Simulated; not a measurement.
# SiC (Moissanite 3C): what the settings do to the optical spectrum

How far do the settings move the optical read-outs of SiC (Moissanite 3C)?

Calculated with an electronic-structure code; DFT, PBE, plane-wave PAW, default files, scalar-relativistic, independent-particle optical response without local fields.

Experimental background.

For SiC, 3C (beta, cubic zinc blende) (literature average; scatter up to 0.2), “Infrared properties of SiC particles” (1999, arxiv:astro-ph/9903031) quotes earlier work: ε∞ (high-frequency dielectric constant) 6.49 [average of published experimental values; polytype label garbled in the row, 3C inferred …].

**1. Starting point**

Symmetry: F-43m, No. 216, cubic system. The conventional cell has a = 4.358 Å, b = 4.358 Å, c = 4.358 Å, α = 90.00°, β = 90.00°, γ = 90.00°. Si has 4 C at 1.89 Å nearest. C has 4 Si at 1.89 Å nearest. Farther neighbours are not listed.

**2. Spectrum**

With the density converged, the vertical transitions are summed over the zone.

input.yaml

```yaml
crystal:
  lattice:
    - [0.0, 2.179, 2.179]
    - [2.179, 0.0, 2.179]
    - [2.179, 2.179, 0.0]
  atoms:
    - { symbol: Si, position: [0.0, 0.0, 0.0] }
    - { symbol: C, position: [0.75, 0.75, 0.75] }
kpoints:
  mp_grid: { grid: [9, 9, 9] }
scf:
  occupations: { method: fixed }
hamiltonian:
  xc: pbe
  pseudopotentials: { kind: paw }
output:
  optics:
    e_range: [0, 14]
    de: 0.05
    sigma: 0.1
    nscf_kmesh: { grid: [10, 10, 10] }
    bands: { spectra_wanted_up_to: 14 }
```

Launch:

```
$ dft run input.yaml --threads 4 --pin off --max-ram 8192MiB --backend cpu --events-out ev --progress --plain --runs-dir out
```

Numbers of over 12 decimals in the logs are rounded to 6 here.

Log:

```text
[...]
Crystal: 2 atoms, lattice volume = 20.692 Å³
Basis set: ecut = 420 eV, 411 PW (Γ)
Bands: 8, of which v1, the nominal top of the filled ones, is band 4 counted from 1 (3 counted from 0)
[...]
Space group: F-43m (ITA 216), of the structure as read, at distance tolerance 2.7e-5 Å
k-points: 35 of 729 (time reversal used)
[...]
preconditioner: auto → none  [insulator: Δε(μ)=1.481 eV  Ē_g=14.040 eV  n_scr=0 (ndim 8)  ℏωp=23.1 eV  f_vac=0.000  ε∞_Penn≈3.7]
[...]
SCF 1 converged in 7 iterations: F = -887.156686 eV  dr2 = 2.98e-13
[...]
SCF converged after 7 iterations
Free energy (F): -887.156686 eV
[...]
Fermi energy:    9.479876 eV
[...]
(head of the table of spectra)
# eps_inf(xx yy zz) = 7.194957 7.194957 7.194957
# eps_inf_bands = all
# eps_inf_summed_bands(xx yy zz) = 7.153853 7.153853 7.153853
# eps_inf_completed(xx yy zz) = 7.194957 7.194957 7.194957
# k_sum = mesh_cells
# eps2_relative_error = 0.0013
# eps_inf_relative_error = 0.0040
# f_sum_n_eff(xx yy zz) = 6.563913 6.563913 6.563913 of n_electrons = 8.000000
# f_sum_n_eff_momentum_only(xx yy zz) = 7.759223 7.759223 7.759223
# n_bands = 13
# n_bands_set_by = photon_energy
# valid_up_to_ev = 16.950084
# evaluated_top_ev = 37.650000
# all_electron_strengths = true
# band_completion = completed
# lanczos_steps = 6
# wanted_up_to_ev = 14.000000
# change_inside_cells = 0.0002 (estimated)
```

Run time: 2.7 s. Hardware: 4 threads of Intel Xeon at 2.70GHz, shared host; peak memory 0.45 GiB.

Numbers from this step:

```
electronic dielectric constant ε∞, mean over x, y and z (by symmetry where fewer were run) : 7.195
absorption onset, first axis (α over 10⁴ cm⁻¹, or the direct gap if that lies higher)      : 4.545 eV
main peak of Im epsilon, first axis                                                        : 6.871 eV
least direct gap on the mesh                                                               : 4.545 eV
bands summed                                                                               : 13
spectra valid up to                                                                        : 16.95 eV
program's estimate of the k-sum error in Im epsilon                                        : 0.13 %
electrons in the f-sum                                                                     : 6.564
```

The Im ε, any direction has structure finer than the step of the table below, so its rows give means over 0.5 eV, whole bins alone (the curve runs from 0 to 14 eV). Peaks (eV: height): 6.85: 27.4, 8.15: 16.9.

Im ε, any direction against photon energy; means over each step:

photon energy (eV), Im ε, any direction and a bar:
```
      4.0        0.0 
      4.5        0.6 #
      5.0        3.2 ####
      5.5        6.2 ########
      6.0       10.6 ##############
      6.5       19.2 #########################
      7.0       23.1 ##############################
      7.5        9.6 ############
      8.0       12.7 ################
      8.5       14.3 ###################
      9.0        9.9 #############
      9.5        7.7 ##########
     10.0        5.9 ########
     10.5        4.5 ######
     11.0        3.6 #####
     11.5        2.8 ####
     12.0        2.8 ####
     12.5        2.3 ###
     13.0        1.9 ##
     13.5        1.6 ##
```

**3. Scissors of 0.4 eV**

A scissors shift moves all empty bands up rigidly, as a cheap stand-in for the quasiparticle correction.

input.yaml, as its differences from that of step 2:

```diff
@@ -20,2 +20,3 @@
     sigma: 0.1
+    scissors: 0.4
     nscf_kmesh: { grid: [10, 10, 10] }
```

Log:

```text
[...]
Crystal: 2 atoms, lattice volume = 20.692 Å³
Basis set: ecut = 420 eV, 411 PW (Γ)
Bands: 8, of which v1, the nominal top of the filled ones, is band 4 counted from 1 (3 counted from 0)
[...]
k-points: 35 of 729 (time reversal used)
[...]
SCF 1 converged in 7 iterations: F = -887.156686 eV  dr2 = 2.98e-13
[...]
SCF converged after 7 iterations
Free energy (F): -887.156686 eV
[...]
Fermi energy:    9.479876 eV
[...]
(head of the table of spectra)
# eps_inf(xx yy zz) = 6.881565 6.881565 6.881565
# eps_inf_bands = all
# eps_inf_summed_bands(xx yy zz) = 6.840884 6.840884 6.840884
# eps_inf_completed(xx yy zz) = 6.881565 6.881565 6.881565
# k_sum = mesh_cells
# eps2_relative_error = 0.0013
# eps_inf_relative_error = 0.0040
# f_sum_n_eff(xx yy zz) = 6.563913 6.563913 6.563913 of n_electrons = 8.000000
# f_sum_n_eff_momentum_only(xx yy zz) = 7.759223 7.759223 7.759223
# n_bands = 13
# n_bands_set_by = photon_energy
# valid_up_to_ev = 17.350084
# evaluated_top_ev = 38.050000
# all_electron_strengths = true
# band_completion = completed
# lanczos_steps = 6
# wanted_up_to_ev = 14.000000
# change_inside_cells = 0.0002 (estimated)
```

Elapsed: 3.1 s, on 4 threads; peak memory 0.44 GiB.

Numbers from this step:

* electronic dielectric constant ε∞, mean over x, y and z (by symmetry where fewer were run): 6.882
* absorption onset, first axis (α over 10⁴ cm⁻¹, or the direct gap if that lies higher): 4.945 eV
* main peak of Im epsilon, first axis: 7.271 eV
* least direct gap on the mesh: 4.945 eV
* spectra valid up to: 17.35 eV

The runs together. Table of Im ε by photon energy; read off at these points:

| photon energy (eV) | base run | scissors of 0.4 eV |
| --- | --- | --- |
| 4.250 | 0 | 0 |
| 4.500 | 0.210 | 0 |
| 4.750 | 1.96 | 0.00152 |
| 5.000 | 3.14 | 0.905 |
| 5.250 | 4.39 | 2.45 |
| 5.500 | 6.07 | 3.61 |
| 5.750 | 8.28 | 5.00 |
| 6.000 | 10.7 | 6.90 |
| 6.250 | 13.0 | 9.24 |
| 6.500 | 18.9 | 11.6 |
| 6.750 | 26.5 | 14.1 |
| 6.850 | 27.4 | 16.7 |
| 7.000 | 25.0 | 23.1 |
| 7.250 | 13.2 | 27.4 |
| 7.500 | 8.82 | 20.9 |
| 7.750 | 9.11 | 10.3 |
| 8.000 | 11.9 | 8.92 |
| 8.150 | 16.9 | 9.11 |
| 8.250 | 16.4 | 9.29 |
| 8.500 | 14.8 | 16.0 |
| 8.550 | 14.1 | 16.9 |
| 8.750 | 11.6 | 15.7 |
| 9.000 | 9.74 | 13.4 |
| 9.250 | 8.74 | 10.7 |
| 9.500 | 7.64 | 9.30 |
| 9.750 | 6.76 | 8.28 |
| 10.000 | 5.83 | 7.28 |
| 10.250 | 5.13 | 6.41 |
| 10.500 | 4.41 | 5.52 |
| 10.750 | 3.95 | 4.86 |
| 11.000 | 3.57 | 4.21 |
| 11.250 | 3.25 | 3.79 |
| 11.500 | 2.78 | 3.45 |
| 11.750 | 2.66 | 3.07 |
| 12.000 | 2.88 | 2.65 |
| 12.250 | 2.56 | 2.85 |
| 12.500 | 2.26 | 2.79 |
| 12.750 | 2.09 | 2.40 |
| 13.000 | 1.95 | 2.18 |
| 13.250 | 1.72 | 2.03 |
| 13.500 | 1.55 | 1.86 |
| 13.750 | 1.49 | 1.64 |
| 14.000 | 1.45 | 1.52 |

ε∞ goes from 7.19 to 6.88, the least direct gap goes from 4.55 to 4.95 eV, the onset goes from 4.55 to 4.95 eV and the main peak goes from 6.87 to 7.27 eV, at about the same cost.

**4. Scissors of 0.8 eV**

input.yaml, as its differences from that of step 3:

```diff
@@ -20,3 +20,3 @@
     sigma: 0.1
-    scissors: 0.4
+    scissors: 0.8
     nscf_kmesh: { grid: [10, 10, 10] }
```

Log:

```text
[...]
Crystal: 2 atoms, lattice volume = 20.692 Å³
Basis set: ecut = 420 eV, 411 PW (Γ)
Bands: 8, of which v1, the nominal top of the filled ones, is band 4 counted from 1 (3 counted from 0)
[...]
k-points: 35 of 729 (time reversal used)
[...]
SCF 1 converged in 7 iterations: F = -887.156686 eV  dr2 = 2.98e-13
[...]
SCF converged after 7 iterations
Free energy (F): -887.156686 eV
[...]
Fermi energy:    9.479876 eV
[...]
(head of the table of spectra)
# eps_inf(xx yy zz) = 6.600044 6.600044 6.600044
# eps_inf_bands = all
# eps_inf_summed_bands(xx yy zz) = 6.559617 6.559617 6.559617
# eps_inf_completed(xx yy zz) = 6.600044 6.600044 6.600044
# k_sum = mesh_cells
# eps2_relative_error = 0.0013
# eps_inf_relative_error = 0.0044
# f_sum_n_eff(xx yy zz) = 6.563913 6.563913 6.563913 of n_electrons = 8.000000
# f_sum_n_eff_momentum_only(xx yy zz) = 7.759223 7.759223 7.759223
# n_bands = 13
# n_bands_set_by = photon_energy
# valid_up_to_ev = 17.750084
# evaluated_top_ev = 38.450000
# all_electron_strengths = true
# band_completion = completed
# lanczos_steps = 5
# wanted_up_to_ev = 14.000000
# change_inside_cells = 0.0001 (estimated)
```

Run time: 3.2 s. Hardware: 4 threads; peak memory 0.45 GiB.

Numbers from this step:

| Quantity | Value |
| --- | --- |
| electronic dielectric constant ε∞, mean over x, y and z (by symmetry where fewer were run) | 6.600 |
| absorption onset, first axis (α over 10⁴ cm⁻¹, or the direct gap if that lies higher) | 5.345 eV |
| main peak of Im epsilon, first axis | 7.671 eV |
| least direct gap on the mesh | 5.345 eV |
| spectra valid up to | 17.75 eV |

The runs together. Im ε against photon energy; read off at these points:

| photon energy (eV) | base run | scissors of 0.8 eV |
| --- | --- | --- |
| 4.250 | 0 | 0 |
| 4.500 | 0.210 | 0 |
| 4.750 | 1.96 | 0 |
| 5.000 | 3.14 | 0 |
| 5.250 | 4.39 | 0.0612 |
| 5.500 | 6.07 | 1.66 |
| 5.750 | 8.28 | 2.91 |
| 6.000 | 10.7 | 4.12 |
| 6.250 | 13.0 | 5.69 |
| 6.500 | 18.9 | 7.81 |
| 6.750 | 26.5 | 10.2 |
| 6.850 | 27.4 | 11.1 |
| 7.000 | 25.0 | 12.5 |
| 7.250 | 13.2 | 16.7 |
| 7.500 | 8.82 | 25.6 |
| 7.650 | 9.01 | 27.4 |
| 7.750 | 9.11 | 26.6 |
| 8.000 | 11.9 | 15.5 |
| 8.150 | 16.9 | 10.3 |
| 8.250 | 16.4 | 9.03 |
| 8.500 | 14.8 | 9.07 |
| 8.750 | 11.6 | 10.3 |
| 8.950 | 10.0 | 16.9 |
| 9.000 | 9.74 | 16.8 |
| 9.250 | 8.74 | 15.2 |
| 9.500 | 7.64 | 12.1 |
| 9.750 | 6.76 | 10.0 |
| 10.000 | 5.83 | 8.95 |
| 10.250 | 5.13 | 7.84 |
| 10.500 | 4.41 | 6.93 |
| 10.750 | 3.95 | 6.01 |
| 11.000 | 3.57 | 5.26 |
| 11.250 | 3.25 | 4.54 |
| 11.500 | 2.78 | 4.04 |
| 11.750 | 2.66 | 3.64 |
| 12.000 | 2.88 | 3.32 |
| 12.250 | 2.56 | 2.86 |
| 12.500 | 2.26 | 2.61 |
| 12.750 | 2.09 | 2.91 |
| 13.000 | 1.95 | 2.65 |
| 13.250 | 1.72 | 2.30 |
| 13.500 | 1.55 | 2.12 |
| 13.750 | 1.49 | 1.97 |
| 14.000 | 1.45 | 1.76 |

ε∞ goes from 7.19 to 6.60, the least direct gap goes from 4.55 to 5.35 eV, the onset goes from 4.55 to 5.35 eV and the main peak goes from 6.87 to 7.67 eV, at about the same cost.

**5. Scissors of 1.2 eV**

input.yaml, as its differences from that of step 4:

```diff
@@ -20,3 +20,3 @@
     sigma: 0.1
-    scissors: 0.8
+    scissors: 1.2
     nscf_kmesh: { grid: [10, 10, 10] }
```

Log:

```text
[...]
Crystal: 2 atoms, lattice volume = 20.692 Å³
Basis set: ecut = 420 eV, 411 PW (Γ)
Bands: 8, of which v1, the nominal top of the filled ones, is band 4 counted from 1 (3 counted from 0)
[...]
k-points: 35 of 729 (time reversal used)
[...]
SCF 1 converged in 7 iterations: F = -887.156686 eV  dr2 = 2.98e-13
[...]
SCF converged after 7 iterations
Free energy (F): -887.156686 eV
[...]
Fermi energy:    9.479876 eV
[...]
(head of the table of spectra)
# eps_inf(xx yy zz) = 6.345329 6.345329 6.345329
# eps_inf_bands = all
# eps_inf_summed_bands(xx yy zz) = 6.305312 6.305312 6.305312
# eps_inf_completed(xx yy zz) = 6.345329 6.345329 6.345329
# k_sum = mesh_cells
# eps2_relative_error = 0.0013
# eps_inf_relative_error = 0.0044
# f_sum_n_eff(xx yy zz) = 6.563913 6.563913 6.563913 of n_electrons = 8.000000
# f_sum_n_eff_momentum_only(xx yy zz) = 7.759223 7.759223 7.759223
# n_bands = 13
# n_bands_set_by = photon_energy
# valid_up_to_ev = 18.150084
# evaluated_top_ev = 38.850000
# all_electron_strengths = true
# band_completion = completed
# lanczos_steps = 5
# wanted_up_to_ev = 14.000000
# change_inside_cells = 0.0001 (estimated)
```

Elapsed: 3.2 s, on 4 threads; peak memory 0.44 GiB.

Read-outs, printed or worked out from the files:

- electronic dielectric constant ε∞, mean over x, y and z (by symmetry where fewer were run): 6.345
- absorption onset, first axis (α over 10⁴ cm⁻¹, or the direct gap if that lies higher): 5.745 eV
- main peak of Im epsilon, first axis: 8.071 eV
- least direct gap on the mesh: 5.745 eV
- spectra valid up to: 18.15 eV

The Im ε has structure finer than the step of the table below, so its rows give means over 0.5 eV, whole bins alone (the curve runs from 0 to 14 eV). Peaks (eV: height): base run 6.85: 27.4, 8.15: 16.9; scissors of 1.2 eV 8.05: 27.4, 9.35: 16.9.

The runs together. Table of Im ε by photon energy; means over each step:

| photon energy (eV) | base run | scissors of 1.2 eV |
| --- | --- | --- |
| 4.0 | 0 | 0 |
| 4.5 | 0.565 | 0 |
| 5.0 | 3.15 | 0 |
| 5.5 | 6.17 | 0.0537 |
| 6.0 | 10.6 | 2.12 |
| 6.5 | 19.2 | 4.77 |
| 7.0 | 23.1 | 8.77 |
| 7.5 | 9.61 | 14.4 |
| 8.0 | 12.7 | 25.5 |
| 8.5 | 14.3 | 13.3 |
| 9.0 | 9.91 | 9.78 |
| 9.5 | 7.69 | 15.7 |
| 10.0 | 5.88 | 11.4 |
| 10.5 | 4.47 | 8.49 |
| 11.0 | 3.58 | 6.57 |
| 11.5 | 2.84 | 4.98 |
| 12.0 | 2.79 | 3.88 |
| 12.5 | 2.28 | 3.13 |
| 13.0 | 1.93 | 2.76 |
| 13.5 | 1.57 | 2.50 |

ε∞ goes from 7.19 to 6.35, the least direct gap goes from 4.55 to 5.75 eV, the onset goes from 4.55 to 5.75 eV and the main peak goes from 6.87 to 8.07 eV, at about the same cost.

**6. Scissors of 1.6 eV**

input.yaml, as its differences from that of step 5:

```diff
@@ -20,3 +20,3 @@
     sigma: 0.1
-    scissors: 1.2
+    scissors: 1.6
     nscf_kmesh: { grid: [10, 10, 10] }
```

Log:

```text
[...]
Crystal: 2 atoms, lattice volume = 20.692 Å³
Basis set: ecut = 420 eV, 411 PW (Γ)
Bands: 8, of which v1, the nominal top of the filled ones, is band 4 counted from 1 (3 counted from 0)
[...]
k-points: 35 of 729 (time reversal used)
[...]
SCF 1 converged in 7 iterations: F = -887.156686 eV  dr2 = 2.98e-13
[...]
SCF converged after 7 iterations
Free energy (F): -887.156686 eV
[...]
Fermi energy:    9.479876 eV
[...]
(head of the table of spectra)
# eps_inf(xx yy zz) = 6.113743 6.113743 6.113743
# eps_inf_bands = all
# eps_inf_summed_bands(xx yy zz) = 6.065906 6.065906 6.065906
# eps_inf_completed(xx yy zz) = 6.113743 6.113743 6.113743
# k_sum = mesh_cells
# eps2_relative_error = 0.0013
# eps_inf_relative_error = 0.0047
# f_sum_n_eff(xx yy zz) = 6.467654 6.467654 6.467654 of n_electrons = 8.000000
# f_sum_n_eff_momentum_only(xx yy zz) = 7.684463 7.684463 7.684463
# n_bands = 12
# n_bands_set_by = photon_energy
# valid_up_to_ev = 18.549555
# evaluated_top_ev = 38.200000
# all_electron_strengths = true
# band_completion = completed
# lanczos_steps = 5
# wanted_up_to_ev = 14.000000
# change_inside_cells = 0.0001 (estimated)
```

It took 3.1 s on 4 threads; peak memory 0.44 GiB.

Numbers from this step:

- electronic dielectric constant ε∞, mean over x, y and z (by symmetry where fewer were run): 6.114
- absorption onset, first axis (α over 10⁴ cm⁻¹, or the direct gap if that lies higher): 6.145 eV
- main peak of Im epsilon, first axis: 8.472 eV
- least direct gap on the mesh: 6.145 eV
- bands summed: 12
- spectra valid up to: 18.55 eV
- electrons in the f-sum: 6.468

(Continued in part 2 of 2.)

[Logs are printed without paths, hosts, clocks, repeated set-up lines and the standing remarks that a program may print on its own settings, such as how far it seeks lower states.]

[Hosts, paths, dates, database ids (printed as entryN), source tags and the programs' standing remarks are cut or masked in the printed files.]
